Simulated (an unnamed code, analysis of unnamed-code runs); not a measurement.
# V_S in MgS (Fm-3m), charge +1, part 2 of 2

One charge state (+1) of a vacancy in MgS (Fm-3m), run in a cell of 128 host atoms with 1 S taken out.

unnamed code; plane-wave PAW DFT, PBEsol; relaxation and single points of a defect supercell at fixed charge in a uniform background.

So far: The structure; Relaxing the atoms, PBEsol.

**3. Single point on the relaxed structure**

Level of this step: plane-wave PAW DFT, PBEsol; single point of a charged defect supercell on the structure relaxed with PBEsol (unnamed code).

Defect states can disperse in a cell of this size, so the energy is taken again at a 2×2×2 shifted mesh, on the relaxed structure. This run also reports how far each state near the gap is spread, and the spin density at the nuclei.

The sampling is now a 2×2×2 shifted mesh.

File qp1_M1.point/input.yaml:

```yaml
crystal:
  checkpoint: "../qp1_M1.relax_smeared.run"
  host: checkpoint
total_charge: 1
basis:
  ecutwfc: 420
  xc_grid: 2
hamiltonian:
  xc: pbesol
kpoints:
  mp_grid: { grid: [2, 2, 2], shift: [0.5, 0.5, 0.5] }
magnetization:
  spin_polarized: true
  initial_magnetization: 1
  spin_locking: { lock_magnetization: hard }
scf:
  occupations: { method: fermi_dirac, width: 0.01 }
  max_iter: 80
output:
  forces: true
  eigenvalues: true
  charged_corrections:
    epsilon: 5.53
    static_epsilon: 14.81
    defect_position: [0.375, 0.375, 0.625]
  eigenstates: { localisation: true }
  populations: true
  efg: {}
  band_densities: [{ bands: [v1, v1] }, { bands: [c1, c1] }]
  write_density: true
  write_potential: true
  volumetric_format: npy
  elf: true
checkpoint:
  read: "../qp1_M1.relax_smeared.run"
  write: "../qp1_M1.point.run"
  compress: false
  write_wavefunctions: false
  write_every: 100000
```

Run with:

```console
$ dft run input.yaml --threads 4 --pin off --max-ram 15073MiB --backend cpu --events-out ev --progress --plain --runs-dir out
```

Numbers of over 12 decimals in the logs are rounded to 6 here.

What it wrote:

```text
[...]
Warning: at least one further symmetry operation maps every atom of the structure, as the run holds it, onto an atom to within 2.67e-5 (fractional), and is not used: no operation is sought that the atoms, as the run holds them, miss by more than 2.00e-5, [...]
crystal.checkpoint: the structure is that of <dir>, a `relax` run, at its step 4: its result, under pbesol at a charge of 1 e; 127 atoms read, 0 with a starting moment; crystal.structure_sha256 for this input is
[...]
Crystal: 127 atoms, lattice volume = 2226.321 Å³
Basis set: ecut = 420 eV, 43599 PW (Γ), exchange–correlation on 200×200×200 points (8 copies of the dense FFT grid, shifted against one another)
Bands: 636, of which v1, the nominal top of the filled ones, is band 509 counted from 1 (508 counted from 0)
Symmetry: 1 space group operations
[...]
k-points: 4 of 8 (time reversal used)
[...]
Starting moments: Σ|m| = 1 μB on 127 of 127 sites; this step starts from the density that it was given
[...]
SCF iter   6: F=-178313.879536 eV  HF=-178313.879536 eV  |F-HF|=4.13e-8  |Δ(HF+E_count)|=   3.91e-7  Δρ=7.44e-7 (↑6.40e-7 ↓7.44e-7)  dr2=9.55e-8  dr2_m=4.00e-10  M=1.000 μB ∫|m|=1.037 μB  ethr=9.83e-12  ⟨swp⟩=23.5  Hψ=42955  notcnv=0
SCF 1 converged in 6 iterations: F = -178313.879536 eV  dr2 = 9.55e-8
[...]
SCF converged after 6 iterations
Stability checked in part: among states of this total moment the steps that led to this state did not find it unstable. No probe was made; neither looks for a lower state of another moment (fixed_total_moment; see scf.lower_state_search)
Magnetization: 1.0000 μB (509.0000 up, 508.0000 down)
Absolute magnetization: 1.0366 μB (∫|ρ↑−ρ↓|, with the PAW one-centre terms)
[...]
Per-site moments (μB) at R_I (Å): [(-6.508510435653483e-6, 1.062769), (5.6471541141636054e-5, 1.065394), (-1.935342692205716e-5, 1.068039), [... 124 left out ...]
Free energy (F): -178313.879536 eV
[...]
Internal energy: -178313.879536 eV  (E = F + TS)
E sigma→0 (E₀):  -178313.879536 eV
Fermi energy:    8.324287 (↑ 8.644720, ↓ 7.513173) eV
[...]
--- Forces (eV/Å), atoms counted from 1 ---
  atom   1  Mg     0.00012145    -0.00012439     0.00046752
  atom   2  S     -0.00051590    -0.00059172    -0.00303864
  [... 35 atoms left out ...]
  atom  38  S     -0.01071666    -0.00001727    -0.01105963
  [... 1 atom left out ...]
  atom  40  S     -0.00000123     0.01131341    -0.01081814
  [... 5 atoms left out ...]
  atom  46  Mg    -0.00009638    -0.00019227     0.04329716
  [... 5 atoms left out ...]
  atom  52  Mg    -0.00058697     0.04278253    -0.00064030
  [... 1 atom left out ...]
  atom  54  Mg    -0.04277720     0.00016549    -0.00002546
  [... 14 atoms left out ...]
  atom  69  S     -0.01111421     0.01061139     0.00010378
  [... 5 atoms left out ...]
  atom  75  S     -0.01085370     0.00009245     0.01124729
  atom  76  Mg     0.04309340    -0.00027383    -0.00046587
  [... 1 atom left out ...]
  atom  78  Mg    -0.00013948    -0.04371864    -0.00019550
  [... 5 atoms left out ...]
  atom  84  Mg     0.00047454     0.00049411    -0.04230372
  [... 43 atoms left out ...]
  max |Σ_I F_I| component: 3.73e-7 eV/Å
--- PAW observables at the nuclei: V_zz in 10²¹ V/m², potentials from the cell's mean, atoms counted from 1 ---
  [... 74 lines on atoms farther from the defect left out ...]
  atom  38  S  V_zz =    +1.273455   η = 0.5893   by run symmetry: allowed
            electrostatic potential = -1633.223138 V   contact ρ = 19697.176210 e/Å³   contact ρ_s (e/Å³): all electrons +0.091946, valence +0.094311
  [... 2 lines on atoms farther from the defect left out ...]
  atom  40  S  V_zz =    +1.263555   η = 0.6011   by run symmetry: allowed
[...]
atom  46  Mg V_zz =    +0.890794   η = 0.0020   by run symmetry: allowed
[...]
atom  52  Mg V_zz =    +0.890318   η = 0.0025   by run symmetry: allowed
[...]
atom  54  Mg V_zz =    +0.890560   η = 0.0030   by run symmetry: allowed
[...]
atom  69  S  V_zz =    +1.263199   η = 0.6014   by run symmetry: allowed
[...]
atom  75  S  V_zz =    +1.264877   η = 0.5989   by run symmetry: allowed
[...]
atom  76  Mg V_zz =    +0.890678   η = 0.0030   by run symmetry: allowed
[...]
atom  78  Mg V_zz =    +0.889993   η = 0.0018   by run symmetry: allowed
[...]
atom  84  Mg V_zz =    +0.890679   η = 0.0015   by run symmetry: allowed
[...]
--- Charged-cell corrections in eV (Makov–Payne, q = +1.000 e, ε = 5.530 of the electrons, 14.810 with the ions) ---
[...]
E_corr1          = +0.287988  (monopole, q²α_M/2εL)
  F Makov-Payne    = n/a  (the rows are of the electrons' constant alone; dft place-levels tells what screens the charge)
[...]
--- Band table (eV; the first three rows and the last of 8) ---
[...]
[... further k-points left out ...]
--- Löwdin populations: 127 sites ---
  site symbol       q [e]    m [muB]
     0     Mg      8.5580     0.0001
     1      S      7.2804     0.0001
  [... 35 atoms left out ...]
    37      S      7.2747     0.0115
  [... 1 atom left out ...]
    39      S      7.2747     0.0116
  [... 5 atoms left out ...]
    45     Mg      8.6183     0.0644
  [... 5 atoms left out ...]
    51     Mg      8.6184     0.0645
  [... 1 atom left out ...]
    53     Mg      8.6184     0.0645
  [... 14 atoms left out ...]
    68      S      7.2747     0.0116
  [... 5 atoms left out ...]
    74      S      7.2747     0.0116
    75     Mg      8.6184     0.0644
  [... 1 atom left out ...]
    77     Mg      8.6183     0.0644
  [... 5 atoms left out ...]
    83     Mg      8.6184     0.0645
  [... 43 atoms left out ...]
  spilling = 0.009951 (of n_electrons = 1017.000000)
--- Band densities, each state counted as filled ---
  window                                       electrons  max residual (eV)  cut levels
  bands: [v1, v1]                    1.000000 + 1.000000             7.5e-5           0
  bands: [c1, c1]                    1.000000 + 1.000000             4.2e-4           2
```

Elapsed: 44 min, on 4 threads of Arm Neoverse N1, shared host; peak memory 12 GiB; 2.9 h of CPU time.

Under PBEsol at a 2×2×2 shifted mesh the largest force component on this structure is 0.04 eV/Å.

From eigenstates.tsv, first k-point; energies on the run's zero. The participation number counts the atoms that a state is spread over, of 127; bands count from 0.

```tsv
spin	band	energy (eV)	occupation	participation	largest share on	share
down	502	6.075	1.00	62.1	S4	0.04
down	503	6.102	1.00	68.8	S18	0.02
down	504	6.160	1.00	72.3	S125	0.03
down	505	6.160	1.00	72.3	S57	0.03
down	506	6.342	1.00	72.0	S121	0.02
down	507	6.342	1.00	72.0	S121	0.02
down	508	8.677	0.00	20.5	Mg52	0.08
down	509	9.335	0.00	80.5	Mg43	0.02
down	510	9.335	0.00	80.5	Mg37	0.02
down	511	9.446	0.00	56.0	Mg7	0.03
down	512	10.193	0.00	80.0	Mg3	0.03
up	503	6.100	1.00	68.7	S18	0.02
up	504	6.158	1.00	71.8	S125	0.03
up	505	6.158	1.00	71.8	S57	0.03
up	506	6.340	1.00	71.4	S121	0.02
up	507	6.340	1.00	71.4	S121	0.02
up	508	7.841	1.00	15.5	Mg52	0.10
up	509	9.325	0.00	81.8	Mg43	0.02
up	510	9.325	0.00	81.8	Mg37	0.02
up	511	9.384	0.00	54.6	Mg7	0.03
up	512	10.102	0.00	50.2	Mg52	0.04
up	513	10.175	0.00	83.1	Mg46	0.03
```

Under PBEsol at the first k-point of a 2×2×2 shifted mesh, the highest filled state is spin up, spread over 15 of 127 atoms, and the lowest empty one, 0.84 eV above it, is spin down, spread over 20 of 127 atoms.

Löwdin populations of the atoms near the centre, and their excess over far atoms of the same element, which can also hold differences between inequivalent host sites (the log counts sites from 0):

```tsv
atom	distance from the centre (Å)	electrons	excess
Mg76	2.70	8.618	0.059
Mg46	2.70	8.618	0.059
Mg78	2.70	8.618	0.059
Mg84	2.70	8.618	0.059
Mg52	2.70	8.618	0.059
Mg54	2.70	8.618	0.059
S38	3.62	7.275	-0.006
S69	3.62	7.275	-0.006
```

The atoms' spheres hold 0.24 of the 1 μB, none over 0.02 μB.

Isotropic hyperfine couplings from the contact spin densities (Fermi contact term with core polarisation, no dipolar part), the largest:

```tsv
atom	isotope	distance from the centre (Å)	contact spin density (e/Å³)	A (MHz)
Mg84	25Mg	2.70	0.207	-8.4
Mg52	25Mg	2.70	0.207	-8.4
Mg54	25Mg	2.70	0.206	-8.4
Mg76	25Mg	2.70	0.206	-8.4
Mg46	25Mg	2.70	0.206	-8.4
Mg78	25Mg	2.70	0.206	-8.4
S53	33S	3.62	0.0921	4.7
S14	33S	3.62	0.0921	4.7
S47	33S	3.62	0.0920	4.7
S44	33S	3.62	0.0920	4.7
```

Spin density in the ac plane at fractional y = 0.375, through the centre, with atoms of S within 0.45 Å of it.

Ten even steps from '0' (-0.04 × 1e-2 e/Å³) to '9' (3.72 × 1e-2 e/Å³), each cell a mean:
```
00000000000000000000000000000000000000000
00111000000000111000000000000000000000000
00000000000000000000000000000000000000000
00000010000000000000000000000000000000000
00000000000000000000000000000000000000000
00000000011233210000000000000000000000000
00000000023566654210000000000000000000000
00000000024678887642000000000000000000000
00110000013578999874200010011000000000000
00011000001357899986420001001100000000000
00000000000124678876421000000000000000000
00000000000001234554321000000000000000000
00000000000000001122100000000000000000000
00000000000000000000000000000000000000000
00000000000000000000000010000000000000000
00000000000000110000000000011000000000000
00000000000000011000000000011100000000000
00000000000000000000000000000000000000000
00000000000000000000000000000000000000000
00000000000000000000000000000000000000000
00000000000000000000000000000000000000000
00000000000000000000000000000000000000000
00000000000000000000000000000000000000000
00000000000000000000000000000000000000000
```
Columns run along a (14.7 Å), rows up along c (14.7 Å). Atoms in or near the plane, at fractional coordinates: S at (0.13, 0.12), S at (0.13, 0.38), S at (0.13, 0.63), S at (0.13, 0.87), S at (0.37, 0.13), S at (0.37, 0.38), S at (0.37, 0.87), S at (0.62, 0.13), S at (0.62, 0.38), S at (0.62, 0.63), S at (0.62, 0.87), S at (0.87, 0.13), S at (0.87, 0.38), S at (0.87, 0.63) and more.

Electrostatic potential energy in the ac plane at fractional y = 0.375, through the centre, with atoms of S within 0.45 Å of it. With pseudopotentials it is smooth inside the atoms' cores, unlike the true potential.

Values in eV, 13 rows by 16 columns, each cell a mean:
```
  9   1   6   9   9   1   7   9   9   0   6   9   9   0   6   9
  9 -18 -22   6   8 -19 -21   7   8 -19 -22   7   9 -18 -22   6
  9   7  -5   6  10   6  -5   6   9   7  -4   7   9   7  -4   7
  9   6   9  10  10  10  10  10   9   6   9   9   9   6   9   9
  8 -19 -17   8  10  10  10  10   7 -21 -14   8   8 -20 -16   8
  9   3 -13   4  10  10  10  10  10   1 -13   6   9   2 -13   5
 10   9  10   9  10   9  10  10  10   9  10  10  10   9  10   9
  8 -16  -8   9   8 -17  -9   9   7 -18  -8   9   8 -16  -8   9
  9  -5 -20   4  10  -4 -19   4   9  -5 -19   5   9  -5 -20   4
 10  10   9   9  10  10   9   9  10  10   9   9  10  10   9   9
  8  -9   0   9   8  -9   0   9   8  -9   0   9   8  -9   0   9
  9 -12 -24   5   9 -12 -24   5   9 -12 -24   5   9 -12 -24   5
 10   9   5   8  10   9   5   8  10   9   5   8  10   9   5   8
```
Columns run along a (14.7 Å; values clipped at the 3rd and 97th percentile), rows up along c (14.7 Å). Atoms in or near the plane, at fractional coordinates: S at (0.13, 0.12), S at (0.13, 0.38), S at (0.13, 0.63), S at (0.13, 0.87), S at (0.37, 0.13), S at (0.37, 0.38), S at (0.37, 0.87), S at (0.62, 0.13), S at (0.62, 0.38), S at (0.62, 0.63), S at (0.62, 0.87), S at (0.87, 0.13), S at (0.87, 0.38), S at (0.87, 0.63) and more.

ELF in the ac plane at fractional y = 0.375, through the centre, with atoms of S within 0.45 Å of it. It is the smooth field of the valence electrons, not physical close to the nuclei.

Ten even steps from '0' (0.09) to '9' (0.92), each cell a mean:
```
14665310001366642000035765310002567531000
27898885102689888620168988873004898887410
15883168720588415873038851388402797127861
01687348861158733797204785379830378635885
10147888873014788887300258888740014788885
00011245553101245653100111345310011124542
14676420011233332100035765210002566531000
27898886311367876310268988863004898887410
15883158752258999742268840488402797127861
01587448973125899974125885379730378636885
10036889863001357763101368898740015788885
00000235420012222221122111345310010124542
14676420001467764200257775310002577531000
37988885202689888730268988873004898887410
16882168720488404873038840388402796127861
02687348861158854897204785479730378636885
10147888862002588887300257888740015788885
00011245420001113442000111344310011124542
14676420001367642000035765310002566531000
37888885102689888620158988873004898887410
16882168720588415873038850388402797127861
02687348861158844797204785379830378636885
10147889862003688987300258898740015788885
00001245420000023543100001345310000124542
```
Columns run along a (14.7 Å), rows up along c (14.7 Å). Atoms in or near the plane, at fractional coordinates: S at (0.13, 0.12), S at (0.13, 0.38), S at (0.13, 0.63), S at (0.13, 0.87), S at (0.37, 0.13), S at (0.37, 0.38), S at (0.37, 0.87), S at (0.62, 0.13), S at (0.62, 0.38), S at (0.62, 0.63), S at (0.62, 0.87), S at (0.87, 0.13), S at (0.87, 0.38), S at (0.87, 0.63) and more.

**4. Summary of results**

| Property | Result |
| --- | --- |
| charge | +1 |
| total moment | 1.00 μB, locked in the input |
| energy gained in the first finished relaxation of this state as set up | 1.23 eV, from the randomly displaced start |
| largest displacement from the ideal sites | 0.11 Å |
| atoms nearest to the centre | Mg 2.70, Mg 2.70, Mg 2.70, Mg 2.70, Mg 2.70, Mg 2.70 Å |
| highest filled state at the first k-point | spin up, spread over 15 of 127 atoms |
| lowest empty state at the first k-point | 0.84 eV above it, spin down, spread over 20 of 127 atoms |
| largest contact hyperfine coupling | -8.4 MHz (25Mg, Mg84) |

In words: At charge +1 the cell relaxes by 1.23 eV from its start (a figure that depends in part on that start) in its first finished relaxation; after the last one (PBEsol) atoms stand up to 0.11 Å from the ideal sites; at the first k-point the highest filled state is spread over 15 of 127 atoms and the lowest empty one lies 0.84 eV above it. place-levels (PBEsol) holds charge +1 at 1 μB. The energy fell by 1.225 eV from the randomly displaced start; against the sites as typed, Mg78 ends farthest off, by 0.11 Å. Against a neutral run at the same places, place-levels reads the difference in charge as narrow (1.22 Å where it is widest against the cell, wide from 2.07 Å); the carrier so read can be that of either run. Limits: PBEsol makes the gap too small and tends to spread out bound carriers.

[Logs are printed without paths, hosts, clocks, repeated set-up lines and the standing remarks that a program may print on its own settings, such as how far it seeks lower states.]

[Hosts, paths, dates, database ids (printed as entryN), source tags and the programs' standing remarks are cut or masked in the printed files.]

[A defect's name tells the site on which it was built; relaxed atoms can leave that site.]

[For some hosts the program warned that the k-mesh of the response run may be too coarse for force constants and the static dielectric constant; such warnings are not shown here.]
